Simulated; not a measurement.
## B_i (void) (−1) in a 54-atom cell of AlN (F-43m)

How does the lattice of AlN (F-43m) respond to B_i (void) at charge −1, and which states lie at the filling edge? The model is a cell of 54 host atoms with 1 B put in.

Program: an electronic-structure code. Level of theory: plane-wave PAW DFT, r2SCAN; relaxation and single points of a defect supercell at fixed charge in a uniform background. Results are calculated unless marked as measured.

### Step 1. Set-up

The cell holds 55 atoms: 27 Al, 27 N and 1 B. Its edges and angles: a = 9.269 Å, b = 9.269 Å, c = 9.269 Å, α = 60.0°, β = 60.0°, γ = 60.0°. It derives from AlN (space group F-43m). Nearest the centre at fractional (0.167, 0.833, 0.833): B55 at 0.00 Å, N18 at 1.89 Å, N36 at 1.89 Å, N14 at 1.89 Å, N6 at 1.89 Å, Al35 at 2.18 Å, Al31 at 2.18 Å, Al23 at 2.18 Å. The cell carries charge −1.

Structure file:

```xyz
55
Lattice="0.0000 6.5542 6.5542 6.5542 0.0000 6.5542 6.5542 6.5542 0.0000" Properties=species:S:1:pos:R:3 pbc="T T T"
Al    0.0000    0.0000    0.0000
N     1.0924    1.0924    1.0924
Al    2.1847    2.1847    0.0000
N     3.2771    3.2771    1.0924
Al    4.3695    4.3695    0.0000
N     5.4618    5.4618    1.0924
Al    2.1847    0.0000    2.1847
N     3.2771    1.0924    3.2771
Al    4.3695    2.1847    2.1847
N     5.4618    3.2771    3.2771
Al    6.5542    4.3695    2.1847
N     7.6466    5.4618    3.2771
Al    4.3695    0.0000    4.3695
N     5.4618    1.0924    5.4618
Al    6.5542    2.1847    4.3695
N     7.6466    3.2771    5.4618
Al    8.7389    4.3695    4.3695
N     9.8313    5.4618    5.4618
Al    0.0000    2.1847    2.1847
N     1.0924    3.2771    3.2771
Al    2.1847    4.3695    2.1847
N     3.2771    5.4618    3.2771
Al    4.3695    6.5542    2.1847
N     5.4618    7.6466    3.2771
Al    2.1847    2.1847    4.3695
N     3.2771    3.2771    5.4618
Al    4.3695    4.3695    4.3695
N     5.4618    5.4618    5.4618
Al    6.5542    6.5542    4.3695
N     7.6466    7.6466    5.4618
Al    4.3695    2.1847    6.5542
N     5.4618    3.2771    7.6466
Al    6.5542    4.3695    6.5542
N     7.6466    5.4618    7.6466
Al    8.7389    6.5542    6.5542
N     9.8313    7.6466    7.6466
Al    0.0000    4.3695    4.3695
N     1.0924    5.4618    5.4618
Al    2.1847    6.5542    4.3695
N     3.2771    7.6466    5.4618
Al    4.3695    8.7389    4.3695
N     5.4618    9.8313    5.4618
Al    2.1847    4.3695    6.5542
N     3.2771    5.4618    7.6466
Al    4.3695    6.5542    6.5542
N     5.4618    7.6466    7.6466
Al    6.5542    8.7389    6.5542
N     7.6466    9.8313    7.6466
Al    4.3695    4.3695    8.7389
N     5.4618    5.4618    9.8313
Al    6.5542    6.5542    8.7389
N     7.6466    7.6466    9.8313
Al    8.7389    8.7389    8.7389
N     9.8313    9.8313    9.8313
B    10.9236    6.5542    6.5542
```

Known beforehand: the electronic dielectric constant, 4.64, and the static one, 8.51, computed on the host (DFPT, PBEsol, on the r2SCAN cell), and a cell off the functional's own equilibrium shifts the ionic part.

The cell's shortest repeat is 9.3 Å.

### Step 2. Geometry, r2SCAN

Each atom starts 0.05 Å or so off its site in a random direction: a symmetric start keeps its symmetry, and would miss off-centre moves and Jahn–Teller distortions. Forces are taken at one point at (¼, ¼, ¼). The cell holds 1 electron more than the neutral one, with a uniform background that keeps it neutral on the whole.

Contents of qm1.relax/input.yaml:

```yaml
crystal:
  lattice:
    - [0.0, 2.18472995, 2.18472995]
    - [2.18472995, 0.0, 2.18472995]
    - [2.18472995, 2.18472995, 0.0]
  atoms:
    - { symbol: Al, position: [0.0, 0.0, 0.0] }
    - { symbol: "N", position: [0.25, 0.25, 0.25] }
  supercell: [3, 3, 3]
  defects:
    - { interstitial: { symbol: B, position: [0.166667, 0.833333, 0.833333] } }
total_charge: -1
basis:
  ecutwfc: 500
  xc_grid: 2
hamiltonian:
  xc: r2scan
  pseudopotentials: { kind: paw, paw: { folder: soft_1 } }
kpoints:
  mp_grid: { grid: [1, 1, 1], shift: [0.25, 0.25, 0.25] }
scf:
  occupations: { method: fixed }
  max_iter: 60
output:
  forces: true
  charged_corrections: { epsilon: 4.64, static_epsilon: 8.51 }
relax:
  f_tol: 0.02
  max_steps: 80
  random_displacement: { amplitude: 0.05, seed: 1114 }
checkpoint:
  write: "../qm1.relax.run"
  compress: false
  write_wavefunctions: true
  write_every: 100000
```

Launch:

```console
$ dft run input.yaml --threads 4 --pin off --max-ram 7536MiB --backend cpu --events-out ev --progress --plain --runs-dir out
```

Numbers of over 12 decimals in the logs are rounded to 6 here.

What it wrote:

```text
[... repeated set-up lines and file paths are left out, and long positions are rounded to six places ...]
Engine: dft, aarch64-unknown-linux-gnu
Pseudopotentials: kind: paw
Pseudopotential: Al, paw, valence charge 3, recommended cutoff 500 eV (meta_gga), soft_1/Al.paw
Pseudopotential: N, paw, valence charge 5, recommended cutoff 500 eV (meta_gga), soft_1/N.paw
Pseudopotential: B, paw, valence charge 3, recommended cutoff 500 eV (meta_gga), soft_1/B.paw
Functional definition: r2SCAN
  parameter k0 = 0.174
  parameter k1 = 0.065
  parameter a1 = 4.9479
  exchange = r2scan_x(k0 = k0, k1 = k1, a1 = a1)
  correlation = r2scan_c
Crystal: 55 atoms, lattice volume = 563.102 Å³
Basis set: ecut = 500 eV, 14331 PW (Γ), exchange–correlation on 144×144×144 points (8 copies of the dense FFT grid, shifted against one another)
Bands: 165, of which v1, the nominal top of the filled ones, is band 110 counted from 1 (109 counted from 0)
Symmetry: 1 space group operations
k-points: 1
Non-local potential: Al, projectors of the file, l = 0: 2, l = 1: 2, l = 2: 1
Non-local potential: N, projectors of the file, l = 0: 2, l = 1: 2, l = 2: 1
Non-local potential: B, projectors of the file, l = 0: 2, l = 1: 2, l = 2: 1
PAW form: soft (Blöchl's): semilocal exchange-correlation on the pseudo side does not see the compensation charge
PAW frozen core: Al, regenerated for the run's functional (the file was generated under x = pbe(κ = 0.804, μ = 0.219515), c = pbe(β = 0.066725))
PAW frozen core: N, regenerated for the run's functional (the file was generated under x = pbe(κ = 0.804, μ = 0.219515), c = pbe(β = 0.066725))
PAW frozen core: B, regenerated for the run's functional (the file was generated under x = pbe(κ = 0.804, μ = 0.219515), c = pbe(β = 0.066725))
PAW one-centre angular grid: Al, 302 points (default); XC on 160 Gauss nodes
PAW one-centre angular grid: N, 302 points (default); XC on 160 Gauss nodes
PAW one-centre angular grid: B, 302 points (default); XC on 223 of its mesh's 2233 points in the sphere
Initial density: superposition of atomic densities (chi_scale 0.1, normalization cell, long waves kept (reshape's long-wave potential 0.07 eV rms))
Initial wavefunctions: pseudopotential atomic-orbital guess
Functional: x = r2scan, c = r2scan; τ floored in thin density (d = 2e-4 eV/Å³)
SCF iter   1: F=—  HF=-25223.900310 eV  |F-HF|=—  |Δ(HF+E_count)|=         —  Δρ=1.30e-1  dr2=1.22e2  dr2_τ=1.44e1  ethr=3.10e-3  ⟨swp⟩=4.0  Hψ=543  notcnv=0  defer=52
preconditioner: auto → Resta (q_TF=auto, 2.333 Å⁻¹)  ε∞=3.4  [insulator: Δε(μ)=0.384 eV  Ē_g=15.117 eV  n_scr=112 (ndim 8)  ℏωp=23.2 eV  f_vac=0.000  ε∞_Penn≈3.4]
SCF iter   2: F=—  HF=-25195.612364 eV  |F-HF|=—  |Δ(HF+E_count)|=    2.83e1  Δρ=4.62e-2  dr2=8.23e0  dr2_τ=2.60e0  ethr=3.10e-3  ⟨swp⟩=4.0  Hψ=361  notcnv=0  defer=53
SCF iter   3: F=—  HF=-25197.926670 eV  |F-HF|=—  |Δ(HF+E_count)|=    2.31e0  Δρ=2.39e-2  dr2=2.20e0  dr2_τ=1.26e-1  ethr=3.10e-3  ⟨swp⟩=3.0  Hψ=210  notcnv=0  defer=53
SCF iter   4: F=—  HF=-25198.379345 eV  |F-HF|=—  |Δ(HF+E_count)|=   4.53e-1  Δρ=1.33e-2  dr2=1.81e0  dr2_τ=1.05e-1  ethr=9.99e-4  ⟨swp⟩=2.0  Hψ=258  notcnv=0  defer=53
SCF iter   5: F=—  HF=-25198.147770 eV  |F-HF|=—  |Δ(HF+E_count)|=   2.32e-1  Δρ=2.04e-3  dr2=2.12e-2  dr2_τ=2.20e-3  ethr=8.22e-4  ⟨swp⟩=3.0  Hψ=203  notcnv=0  defer=53
SCF iter   6: F=—  HF=-25198.150324 eV  |F-HF|=—  |Δ(HF+E_count)|=   2.55e-3  Δρ=1.17e-3  dr2=1.26e-2  dr2_τ=5.58e-4  ethr=9.64e-6  ⟨swp⟩=2.0  Hψ=219  notcnv=0  defer=53
SCF iter   7: F=—  HF=-25198.150330 eV  |F-HF|=—  |Δ(HF+E_count)|=   5.93e-6  Δρ=4.64e-4  dr2=1.58e-3  dr2_τ=8.96e-5  ethr=5.73e-6  ⟨swp⟩=2.0  Hψ=162  notcnv=0  defer=53
SCF iter   8: F=—  HF=-25198.150324 eV  |F-HF|=—  |Δ(HF+E_count)|=   6.20e-6  Δρ=1.06e-4  dr2=6.68e-5  dr2_τ=5.85e-6  ethr=7.17e-7  ⟨swp⟩=3.0  Hψ=228  notcnv=0  defer=53
SCF iter   9: F=—  HF=-25198.150351 eV  |F-HF|=—  |Δ(HF+E_count)|=   2.73e-5  Δρ=6.40e-5  dr2=2.93e-5  dr2_τ=2.31e-6  ethr=4.55e-9  ⟨swp⟩=5.0  Hψ=473  notcnv=0
SCF iter  10: F=-25198.150347 eV  HF=-25198.150351 eV  |F-HF|=4.22e-6  |Δ(HF+E_count)|=   5.21e-7  Δρ=3.33e-5  dr2=8.16e-6  dr2_τ=6.09e-7  ethr=4.55e-9  ⟨swp⟩=3.0  Hψ=501  notcnv=0
SCF 1 converged in 10 iterations: F = -25198.150347 eV  dr2 = 8.16e-6
  greatest PAW one-centre occupation: 0.832 electrons in one spin orbital (limit 2), on the N atom at site 35 (counted from 0), in its partial waves of l = 0
relax step   1: F+E_penalty+E_count = -25198.15034721 eV  Δ(F+E_penalty+E_count) = +0.000e0 eV  max|allowed force component| = 3.177e0 eV/Å  Δτ_max = 0.0000 Å  (10 SCF iters, dr2 threshold 1.00e-5 eV, accepted)
[... the SCF cycles and remarks between the steps are left out from here to the last step ...]
relax step   2: F+E_penalty+E_count = -25200.33373444 eV  Δ(F+E_penalty+E_count) = -2.183e0 eV  max|allowed force component| = 2.872e0 eV/Å  Δτ_max = 0.1163 Å  (6 SCF iters, dr2 threshold 1.00e-4 eV, accepted)
relax step   3: F+E_penalty+E_count = -25202.07287695 eV  Δ(F+E_penalty+E_count) = -1.739e0 eV  max|allowed force component| = 1.273e0 eV/Å  Δτ_max = 0.1949 Å  (6 SCF iters, dr2 threshold 1.00e-4 eV, accepted)
relax step   4: F+E_penalty+E_count = -25202.67210328 eV  Δ(F+E_penalty+E_count) = -5.992e-1 eV  max|allowed force component| = 1.146e0 eV/Å  Δτ_max = 0.1557 Å  (6 SCF iters, dr2 threshold 1.00e-4 eV, accepted)
relax step   5: F+E_penalty+E_count = -25203.00874698 eV  Δ(F+E_penalty+E_count) = -3.366e-1 eV  max|allowed force component| = 1.468e0 eV/Å  Δτ_max = 0.1145 Å  (6 SCF iters, dr2 threshold 1.00e-4 eV, accepted)
relax step   6: F+E_penalty+E_count = -25203.31221101 eV  Δ(F+E_penalty+E_count) = -3.035e-1 eV  max|allowed force component| = 1.152e0 eV/Å  Δτ_max = 0.0912 Å  (6 SCF iters, dr2 threshold 1.00e-4 eV, accepted)
relax step   7: F+E_penalty+E_count = -25203.53450904 eV  Δ(F+E_penalty+E_count) = -2.223e-1 eV  max|allowed force component| = 6.845e-1 eV/Å  Δτ_max = 0.2000 Å  (6 SCF iters, dr2 threshold 1.00e-4 eV, accepted)
relax step   8: F+E_penalty+E_count = -25203.62510140 eV  Δ(F+E_penalty+E_count) = -9.059e-2 eV  max|allowed force component| = 5.484e-1 eV/Å  Δτ_max = 0.0505 Å  (5 SCF iters, dr2 threshold 1.00e-4 eV, accepted)
relax step   9: F+E_penalty+E_count = -25203.67198070 eV  Δ(F+E_penalty+E_count) = -4.688e-2 eV  max|allowed force component| = 9.748e-1 eV/Å  Δτ_max = 0.1887 Å  (6 SCF iters, dr2 threshold 1.00e-4 eV, accepted)
relax step  10: F+E_penalty+E_count = -25203.72836946 eV  Δ(F+E_penalty+E_count) = -5.639e-2 eV  max|allowed force component| = 2.979e-1 eV/Å  Δτ_max = 0.0421 Å  (5 SCF iters, dr2 threshold 1.00e-4 eV, accepted)
[...]
relax step  18: F+E_penalty+E_count = -25204.38679611 eV  Δ(F+E_penalty+E_count) = -7.825e-3 eV  max|allowed force component| = 7.359e-1 eV/Å  Δτ_max = 0.0520 Å  (5 SCF iters, dr2 threshold 1.00e-4 eV, accepted)
relax step  19: F+E_penalty+E_count = -25204.41706768 eV  Δ(F+E_penalty+E_count) = -3.027e-2 eV  max|allowed force component| = 3.555e-1 eV/Å  Δτ_max = 0.1003 Å  (5 SCF iters, dr2 threshold 1.00e-4 eV, accepted)
relax step  20: F+E_penalty+E_count = -25204.42808947 eV  Δ(F+E_penalty+E_count) = -1.102e-2 eV  max|allowed force component| = 2.067e-1 eV/Å  Δτ_max = 0.0488 Å  (5 SCF iters, dr2 threshold 2.95e-5 eV, accepted)
relax step  21: F+E_penalty+E_count = -25204.42386023 eV  Δ(F+E_penalty+E_count) = +4.229e-3 eV  max|allowed force component| = 2.784e-1 eV/Å  Δτ_max = 0.0619 Å  (5 SCF iters, dr2 threshold 9.97e-6 eV, rejected (line search))
relax step  22: F+E_penalty+E_count = -25204.43388334 eV  Δ(F+E_penalty+E_count) = -5.794e-3 eV  max|allowed force component| = 1.247e-1 eV/Å  Δτ_max = 0.0302 Å  (7 SCF iters, accepted)
relax step  23: F+E_penalty+E_count = -25204.41508275 eV  Δ(F+E_penalty+E_count) = +1.880e-2 eV  max|allowed force component| = 2.902e-1 eV/Å  Δτ_max = 0.1000 Å  (6 SCF iters, dr2 threshold 5.26e-6 eV, rejected (line search))
relax step  24: F+E_penalty+E_count = -25204.43584381 eV  Δ(F+E_penalty+E_count) = -1.960e-3 eV  max|allowed force component| = 7.292e-2 eV/Å  Δτ_max = 0.0470 Å  (8 SCF iters, accepted)
relax step  25: F+E_penalty+E_count = -25204.43624431 eV  Δ(F+E_penalty+E_count) = -4.005e-4 eV  max|allowed force component| = 5.980e-2 eV/Å  Δτ_max = 0.0104 Å  (5 SCF iters, dr2 threshold 1.82e-6 eV, accepted)
relax step  26: F+E_penalty+E_count = -25204.43642549 eV  Δ(F+E_penalty+E_count) = -1.812e-4 eV  max|allowed force component| = 3.368e-2 eV/Å  Δτ_max = 0.0094 Å  (5 SCF iters, dr2 threshold 1.22e-6 eV, accepted)
SCF iter   1: F=—  HF=-25204.436797 eV  |F-HF|=—  |Δ(HF+E_count)|=         —  Δρ=2.61e-4  dr2=4.28e-4  dr2_τ=3.22e-4  ethr=2.16e-6  ⟨swp⟩=4.0  Hψ=327  notcnv=0  defer=53
SCF iter   2: F=—  HF=-25204.436734 eV  |F-HF|=—  |Δ(HF+E_count)|=   6.24e-5  Δρ=1.22e-4  dr2=7.56e-5  dr2_τ=1.51e-6  ethr=1.95e-7  ⟨swp⟩=2.0  Hψ=175  notcnv=0  defer=50
SCF iter   3: F=—  HF=-25204.436487 eV  |F-HF|=—  |Δ(HF+E_count)|=   2.48e-4  Δρ=2.91e-5  dr2=4.26e-6  dr2_τ=7.33e-7  ethr=3.44e-8  ⟨swp⟩=2.0  Hψ=225  notcnv=0  defer=50
SCF iter   4: F=—  HF=-25204.436487 eV  |F-HF|=—  |Δ(HF+E_count)|=   1.47e-7  Δρ=8.85e-6  dr2=3.51e-7  dr2_τ=3.92e-8  ethr=1.94e-9  ⟨swp⟩=2.0  Hψ=225  notcnv=0  defer=50
SCF iter   5: F=-25204.436487 eV  HF=-25204.436487 eV  |F-HF|=3.18e-9  |Δ(HF+E_count)|=   1.37e-7  Δρ=2.61e-6  dr2=3.20e-8  dr2_τ=3.39e-9  ethr=4.55e-11  ⟨swp⟩=4.0  Hψ=472  notcnv=0
SCF 27 converged in 5 iterations: F = -25204.436487 eV  dr2 = 3.20e-8
relax step  27: F+E_penalty+E_count = -25204.43648688 eV  Δ(F+E_penalty+E_count) = -6.139e-5 eV  max|allowed force component| = 4.878e-3 eV/Å  Δτ_max = 0.0042 Å  (5 SCF iters, accepted)
NSCF: frozen V_eff on 1 k-points
the band table was solved once a step of the walk had ended and its energy, with any forces and stress, was formed, with the checks that follow a solve (970 applications of the Hamiltonian). They found nothing against the state; [...]
iter 1 solved again at ethr=1.45e-11 eV; its pass at ethr=3.10e-3 eV (dr2=3.19e-8 eV) is discarded
SCF iter   1: F=—  HF=-25204.436487 eV  |F-HF|=—  |Δ(HF+E_count)|=         —  Δρ=2.61e-6  dr2=3.20e-8  dr2_τ=3.39e-9  ethr=1.45e-11  ⟨swp⟩=1.0  Hψ=459  notcnv=0
SCF iter   2: F=-25204.436487 eV  HF=-25204.436487 eV  |F-HF|=5.46e-9  |Δ(HF+E_count)|=   5.69e-9  Δρ=1.36e-6  dr2=9.04e-9  dr2_τ=5.08e-10  ethr=1.45e-11  ⟨swp⟩=3.0  Hψ=379  notcnv=0
SCF 28 converged in 2 iterations: F = -25204.436487 eV  dr2 = 9.04e-9
NSCF: frozen V_eff on 1 k-points
the band table was solved once a step of the walk had ended and its energy, with any forces and stress, was formed, with the checks that follow a solve (637 applications of the Hamiltonian). They found nothing against the state; [...]
SCF converged after 2 iterations
Free energy (F): -25204.436487 eV
Harris-Foulkes:  -25204.436487 eV  (|F-HF|=5.46e-9)
Internal energy: -25204.436487 eV  (E = F + TS)
E sigma→0 (E₀):  -25204.436487 eV
Fermi energy:    10.199569 eV
--- Per-component energies (eV) ---
  E_band       = 357.128840
  E_kinetic    = 4353.724103
  E_local      = -5720.556554  (includes V_loc(G=0)·N_el)
  E_nonlocal   = 1192.193772
  E_hartree    = 2138.305474
  E_xc         = -2646.819831
  E_vxc        = -3245.001351  (∫ρ·V_xc dr)
  E_paw        = -16419.194667  (= ΣΔE_a)
  E_vpaw       = -672.461225  (= ΣTr[D̂ρ^β])
  E_aug_tail   = -0.000038  (compensation charges beyond the density's cutoff)
  E_vtau       = 172.619205  (kinetic-family band-sum trace: ∫τ·v_τ [+ j·A + Jᵃ·Aᵃ] dr)
  E_ewald      = -8099.649135
  E_core_change = -2.439611  (= ΣΔE_core)
  E_smearing   = -0.000000  (= −TS)
  E_closure    = -0.000000  (closes the sum)
  E_deformation_potential = -17.439219  (in the stress; not in F)
  Σ components = -25204.436487   (vs F -25204.436487, Δ=0.00e0)
--- Forces (eV/Å), atoms counted from 1 ---
  atom   1  Al     0.00162953    -0.00309201    -0.00165334
  atom   2  N      0.00000292     0.00242488    -0.00004229
  [... 2 atoms left out ...]
  atom   5  Al     0.00104858     0.00016508     0.00051686
  atom   6  N      0.00150104     0.00497031    -0.00344000
  [... 6 atoms left out ...]
  atom  13  Al    -0.00054373    -0.00094800     0.00058348
  atom  14  N      0.00060575    -0.00272114     0.00398316
  [... 3 atoms left out ...]
  atom  18  N     -0.00126366     0.00067139     0.00021242
  [... 4 atoms left out ...]
  atom  23  Al    -0.00217619    -0.00020764     0.00083762
  [... 7 atoms left out ...]
  atom  31  Al    -0.00376302    -0.00004439     0.00053027
  [... 3 atoms left out ...]
  atom  35  Al     0.00023466     0.00057196     0.00015570
  atom  36  N      0.00328500    -0.00027539     0.00063592
  [... 18 atoms left out ...]
  atom  55  B      0.00123555    -0.00262120    -0.00224398
  max |Σ_I F_I| component: 1.31e-2 eV/Å
--- Charged-cell corrections in eV (Makov–Payne, q = -1.000 e, ε = 8.510) ---
  F (periodic)     = -25204.436487  (uncorrected; the corrections below are reported, never added to it)
  E_corr1          = +0.295917  (monopole, q²α_M/2εL)
  F Makov-Payne    = -25204.140570  (F + E_corr1; no measured alignment; for a localised charge, not one spread in a band: unchecked)
  no potential alignment in this run, which stands beside a crystal: run the host's input off dft write-host-input, and read the two finished runs by dft place-levels (neither reads a slab, a wire or a sheet, whose cell leaves a vacuum)
--- Band table (eV) ---
  k-point 0: bands = ["-9.1877", "-8.6199", "-8.0759", "-7.7319", [... 157 left out ...] "18.4863", "18.6600", "18.8142", "18.9055"]
--- Relaxed structure (27 steps of the walk, 25 accepted, 0 SCFs on fresh bases) ---
  F+E_penalty+E_count = -25204.43648688 eV   max|allowed force component| = 4.878e-3 eV/Å
  atoms:
    - { symbol: Al, position: [-0.031999, -0.028055, 0.066454] }
    - { symbol: N, position: [0.072322, 0.081813, 0.100658] }
    [... 2 atoms left out ...]
    - { symbol: Al, position: [0.002087, -0.001417, 0.662735] }
    - { symbol: N, position: [0.122007, 0.109608, 0.663529] }
    [... 6 atoms left out ...]
    - { symbol: Al, position: [-0.001877, 0.663887, 0.004467] }
    - { symbol: N, position: [0.076103, 0.726463, 0.108602] }
    [... 3 atoms left out ...]
    - { symbol: N, position: [0.088189, 0.747135, 0.752337] }
    [... 4 atoms left out ...]
    - { symbol: Al, position: [0.359760, -0.010329, 0.657613] }
    [... 7 atoms left out ...]
    - { symbol: Al, position: [0.322142, 0.684068, -0.010449] }
    [... 3 atoms left out ...]
    - { symbol: Al, position: [0.339515, 0.662303, 0.662182] }
    - { symbol: N, position: [0.432568, 0.737473, 0.739156] }
    [... 18 atoms left out ...]
    - { symbol: B, position: [0.116815, 1.009890, 0.834952] }
```

It took 3.2 min on 4 threads of Arm Neoverse V1, shared host; peak memory 1.2 GiB.

Relaxation path (22 of 27):

```tsv
step	energy less that of the first step (eV)	largest force component (eV/Å)
1	0.0000	3.1774
2	-2.1834	2.8723
3	-3.9225	1.2732
5	-4.8584	1.4684
6	-5.1619	1.1517
7	-5.3842	0.6845
8	-5.4748	0.5484
10	-5.5780	0.2979
11	-5.6215	0.2378
12	-5.7574	0.5834
13	-5.9223	0.8621
15	-6.1581	0.3544
16	-6.1648	0.6207
17	-6.2286	0.4842
18	-6.2364	0.7359
20	-6.2777	0.2067
21	-6.2735	0.2784
22	-6.2835	0.1247
23	-6.2647	0.2902
25	-6.2859	0.0598
26	-6.2861	0.0337
27	-6.2861	0.0049
```

Relaxation steps 21, 23 were tried and not accepted.

The atoms that moved most (Å, from the sites as typed, ahead of the random displacement, the mean shift of all atoms taken out):

```tsv
atom	dx	dy	dz	length
B55	1.169	-0.320	0.831	1.470
N6	-0.393	-0.317	0.426	0.660
Al1	0.253	0.222	-0.393	0.518
N14	0.013	0.115	-0.201	0.232
Al23	-0.125	0.110	0.106	0.198
Al19	-0.087	-0.144	-0.094	0.193
N38	0.113	-0.020	-0.143	0.183
Al31	0.047	-0.145	0.041	0.158
```

The largest force component ends at 0.0049 eV/Å, within the tolerance of 0.02 eV/Å. The energy fell by 6.29 eV, counted from the randomly displaced start.

Neighbours of B55 at the end:

```tsv
atom	distance (Å)
N6	1.371
Al1	1.844
Al23	1.998
Al5	2.380
Al11	2.562
N14	2.617
N2	2.652
Al31	2.729
```

Among the atoms that came to bonding distance: N6–B55 1.37 Å (from 1.89).

(Part 1 of 2 ends here.)

[Logs are printed without paths, hosts, clocks, repeated set-up lines and the standing remarks that a program may print on its own settings, such as how far it seeks lower states.]

[Hosts, paths, dates, database ids (printed as entryN), source tags and the programs' standing remarks are cut or masked in the printed files.]

[A defect's name tells the site on which it was built; relaxed atoms can leave that site.]

[For some hosts the program warned that the k-mesh of the response run may be too coarse for force constants and the static dielectric constant; such warnings are not shown here.]
